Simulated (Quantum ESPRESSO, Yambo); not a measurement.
# The bulk plasmon of gallium phosphide from valence density and static dielectric constant

A fast electron crossing a thin gallium phosphide foil loses energy mainly by setting the valence electrons into collective oscillation. An electron microscopist needs to know where that loss lies and how strong it is in order to read a spectrum or judge a foil's thickness. We ask how far two numbers, the valence density and the static dielectric constant, fix the answer in the long-wave limit.

## One oscillator and its zero

Let each of $n$ valence electrons per volume be bound by a spring of frequency $\omega_0$ and driven by a field $F e^{-i\omega t}$:

$$m_0\ddot x=-m_0\omega_0^2x-eFe^{-i\omega t},\qquad x=\frac{-eF e^{-i\omega t}}{m_0(\omega_0^2-\omega^2)}.$$

Two approximations enter here: all electrons share one resonance, and each feels the average field in the crystal. The polarisation $-nex$, divided by $\varepsilon_0$ times the field, is $\varepsilon-1$. With $E=\hbar\omega$ and $E_P=\hbar\omega_0$,

$$\varepsilon(E)=1+\frac{(\hbar\omega_p)^2}{E_P^2-E^2},\qquad(\hbar\omega_p)^2=\frac{\hbar^2ne^2}{\varepsilon_0m_0}=8\pi n\,\frac{e^2}{4\pi\varepsilon_0}\,\frac{\hbar^2}{2m_0}.$$

Free electrons have $E_P=0$, so $\varepsilon=1-\omega_p^2/\omega^2$, which vanishes at $\omega_p$. A zero of $\varepsilon$ allows a longitudinal field without external charge. This is the plasmon, and the loss function $L=-\mathrm{Im}\,(1/\varepsilon)$ peaks there.

For bound electrons the static limit, with the nuclei held fixed, sets the spring:

$$\varepsilon_\infty=1+\frac{(\hbar\omega_p)^2}{E_P^2}\quad\Rightarrow\quad E_P=\frac{\hbar\omega_p}{\sqrt{\varepsilon_\infty-1}}.$$

The zero of $\varepsilon$ then lies at

$$E_{pl}^2=(\hbar\omega_p)^2+E_P^2=(\hbar\omega_p)^2\,\frac{\varepsilon_\infty}{\varepsilon_\infty-1}=\frac{(\hbar\omega_p)^2}{1-1/\varepsilon_\infty}.$$

As $\varepsilon_\infty$ grows without limit, the free-electron value returns.

## The weight of the loss

The function $1/\varepsilon$ describes the response to an external charge. It is causal and obeys the Kramers–Kronig relation

$$\mathrm{Re}\,\frac{1}{\varepsilon(E)}-1=-\frac{2}{\pi}\,\mathrm{P}\!\int_0^\infty\frac{E'L(E')}{E'^2-E^2}\,dE'.$$

At $E=0$ the left side is $1/\varepsilon_\infty-1$. At very high $E$ all electrons respond as free, so the left side tends to $(\hbar\omega_p)^2/E^2$, while the right side tends to $(2/\pi E^2)\int E'L\,dE'$. Hence

$$\int_0^\infty\frac{L}{E}\,dE=\frac{\pi}{2}\left(1-\frac{1}{\varepsilon_\infty}\right),\qquad\int_0^\infty E\,L\,dE=\frac{\pi}{2}(\hbar\omega_p)^2.$$

The second integral divided by the first is $E_{pl}^2$. For any spectrum obeying both rules, $E_{pl}$ is therefore the root-mean-square loss energy, taken with weight $L/E$. It is sure to coincide with the maximum only if the loss is concentrated in one narrow peak.

For the single oscillator,

$$\frac1\varepsilon=1-\frac{(\hbar\omega_p)^2}{E_{pl}^2-E^2-i\eta E},\qquad L\to\frac{\pi}{2}\frac{(\hbar\omega_p)^2}{E_{pl}}\,\delta(E-E_{pl})\quad(\eta\to0^+),$$

so the area of the peak is $(\pi/2)(\hbar\omega_p)^2/E_{pl}$.

## Gallium phosphide

The crystal has the zincblende structure, with one formula unit in the primitive cell. The three outer electrons of gallium and the five of phosphorus are counted; the filled gallium $3d$ shell is not.

| quantity | symbol | value | unit | origin |
| --- | --- | --- | --- | --- |
| volume of the cell | $V$ | 40.48 | Å³ | from the cell |
| valence electrons in the cell: 1 Ga × 3 + 1 P × 5 (filled d shells not counted) | $N$ | 8 | – | counted from the periodic table |
| origin of the cell | $\text{cell}$ | measured (diffraction) | – | structure |
| k-point mesh of the calculation | $\mathbf{k}$ | 6×6×6 | – | setting of the run |
| static dielectric constant, RPA with local fields, on the mesh of the run | $\varepsilon_\infty$ | 12.18 | – | computed [1] |
| the same without local fields | $\varepsilon_{IP}$ | 13.31 | – | computed [1] |
| least gap on the mesh | $E_g$ | 1.653 | eV | computed [2] |
| highest computed band above the valence top | $E_{top}$ | 44.5 | eV | computed [2] |
| broadening | $\eta$ | 0.2 | eV | setting of the run |
| width of the computed loss peak at six tenths of its height | $w$ | 4.6 | eV | computed [1] |

[1] Computed: Yambo 5.3.0, RPA response with local fields on PBE, plane waves, norm-conserving pseudopotentials.

[2] Computed: Quantum ESPRESSO 7.5, DFT, PBE, plane waves, norm-conserving pseudopotentials.

Constants: $\hbar^2/2m_0$ = 3.81 eV Å²; $e^2/4\pi\varepsilon_0$ = 14.4 eV Å; $a_B$ = 0.52918 Å; $hc$ = 1239.8 eV nm.

The density is

$$n=\frac NV=\frac{8}{40.48\ \text{Å}^3}=0.1976\ \text{Å}^{-3}.$$

The free-electron plasma energy follows, the lengths cancelling to leave eV² under the root:

$$\hbar\omega_p=\sqrt{8\pi\times0.1976\times14.4\times3.81}\ \text{eV}=16.51\ \text{eV}.$$

The density parameter,

$$r_s=\frac{1}{a_B}\left(\frac{3}{4\pi n}\right)^{1/3}=\frac{(1.208\ \text{Å}^3)^{1/3}}{0.52918\ \text{Å}}=2.01,$$

is that of a dense simple metal, which is why a semiconductor can have a metal-like plasmon.

The computed $\varepsilon_\infty$ with local fields gives the oscillator energy and the plasmon:

$$E_P=\frac{16.51\ \text{eV}}{\sqrt{12.18-1}}=4.938\ \text{eV},$$

$$E_{pl}=\sqrt{16.51^2+4.938^2}\ \text{eV}=17.23\ \text{eV}.$$

Binding raises the plasmon by only 0.72 eV, because the energies add as squares. Light of this energy has the vacuum wavelength

$$\lambda=\frac{hc}{E_{pl}}=\frac{1239.8\ \text{eV nm}}{17.23\ \text{eV}}=72.0\ \text{nm},$$

in the extreme ultraviolet.

The static sum rule and the area of a single peak are

$$\int\frac LE\,dE=\frac\pi2\left(1-\frac1{12.18}\right)=1.44,$$

$$\int L\,dE=\frac\pi2\,\frac{16.51^2}{17.23}\ \text{eV}=24.9\ \text{eV}.$$

The model gives no width. To obtain a height we borrow $w=4.6$ eV, the full width of the computed peak at six tenths of its maximum. A Lorentzian $L_{\max}/[1+(x/\gamma)^2]$ has area $\pi\gamma L_{\max}$ and falls to six tenths at $x=\gamma\sqrt{2/3}$, so $w=2\gamma\sqrt{2/3}$ and

$$L_{\max}=\frac{2\sqrt{2/3}}{\pi w}\int L\,dE=\frac{2\times24.9\times\sqrt{2/3}}{\pi\times4.6}=2.8.$$

## Against the full response calculation

| quantity | this estimate | held against | unit | estimate less reference |
| --- | --- | --- | --- | --- |
| plasmon energy, bound oscillator, against the maximum of the smoothed RPA loss function | 17.23 | 16.3 (a) | eV | +0.93 (+5.7 %) |
| free-electron value, same reference | 16.51 | 16.3 (a) | eV | +0.21 (+1.3 %) |
| static sum rule, against the integral of the computed curve up to 30 eV | 1.44 | 1.34 (a) | – | +0.10 (+7.5 %) |
| peak height, against the smoothed maximum | 2.8 | 3.0 (a) | – | −0.20 (−6.7 %) |

(a) Full calculation, as in [1].

The reference is a calculation in the random-phase approximation (RPA) with local fields, built on PBE bands. The oscillator places the plasmon 0.93 eV too high, about a fifth of the peak's width. Smoothing moves the computed maximum by only about 0.1 eV, so it does not explain the miss.

The dielectric constant is not to blame. A modest $\mathbf{k}$ mesh and the narrow PBE gap can both overstate it, but lowering $\varepsilon_\infty$ by a tenth would raise $E_{pl}$ by only about half a per cent, and in the wrong direction.

The static sum rule points to a better cause. Its estimate uses the $\varepsilon_\infty$ of the same calculation, so the gap between 1.44 and 1.34 is no independent test of the oscillator; it measures the loss weight above 30 eV, where the integral stops. That is some seven per cent of the static weight. Since it lies at energies whose square is at least three times $E_{pl}^2$, it carries at least a fifth of the eight-electron value of $\int E\,L\,dE$.

If all this strength came from the valence electrons, the root-mean-square energy of the remaining loss would fall by about eight per cent or more, enough to cover the miss. Any part that comes from the gallium $3d$ shell, which the full calculation includes, adds to the eight-electron sum and lessens this fall. Its polarisation still adds a positive term to $\varepsilon$ at the plasmon and moves the zero down. The high-energy weight thus argues for a downward shift of about the right size, without fixing that size.

The free-electron value comes closer, only 0.21 eV high, through cancelling errors: it omits the binding, which raises the plasmon, and the high transitions, which lower it. The agreement in height is also partly borrowed, since the width came from the reference. Weight lost to high energies lowers the computed peak, while tails thinner than a Lorentzian's would raise it.

For gallium phosphide, then, the two inputs place the plasmon near 17 eV, within about six per cent of the RPA maximum. The sum rules assign most of the static loss weight to the range below 30 eV, but a substantial share of the energy-weighted strength to the range above. The single oscillator becomes unreliable where shallow $d$ shells or strong interband transitions overlap the plasmon, and it says nothing about the plasmon's shift at short wavelengths.

## The surface plasmon

At a flat face against vacuum the same dielectric function gives a surface plasmon where $\varepsilon=-1$ instead of zero. The free-electron part of the squared energy is then halved while the binding part stays whole, so binding counts for relatively more. A small background from high transitions counts for less, being set against two instead of one. Comparing the surface and bulk losses would therefore test whether the two corrections have been correctly separated.

Wall times in the study that this comes from, which may hold more runs than are used here (PBE, GaP, 2 atoms, k-mesh 6×6×6, cutoff 104 Ry), all on 4 MPI ranks of Arm Neoverse V2, shared host:

| program | run | bands | wall time |
| --- | --- | --- | --- |
| Quantum ESPRESSO's pw.x | SCF | – | 6.4 s |
| Quantum ESPRESSO's pw.x | states at fixed density | 50 | 5.2 s |

Each time is that of one step. Some steps read the files of earlier runs, which need not all be listed here.

[Starting structures of one or more of these runs were taken from the Crystallography Open Database.]
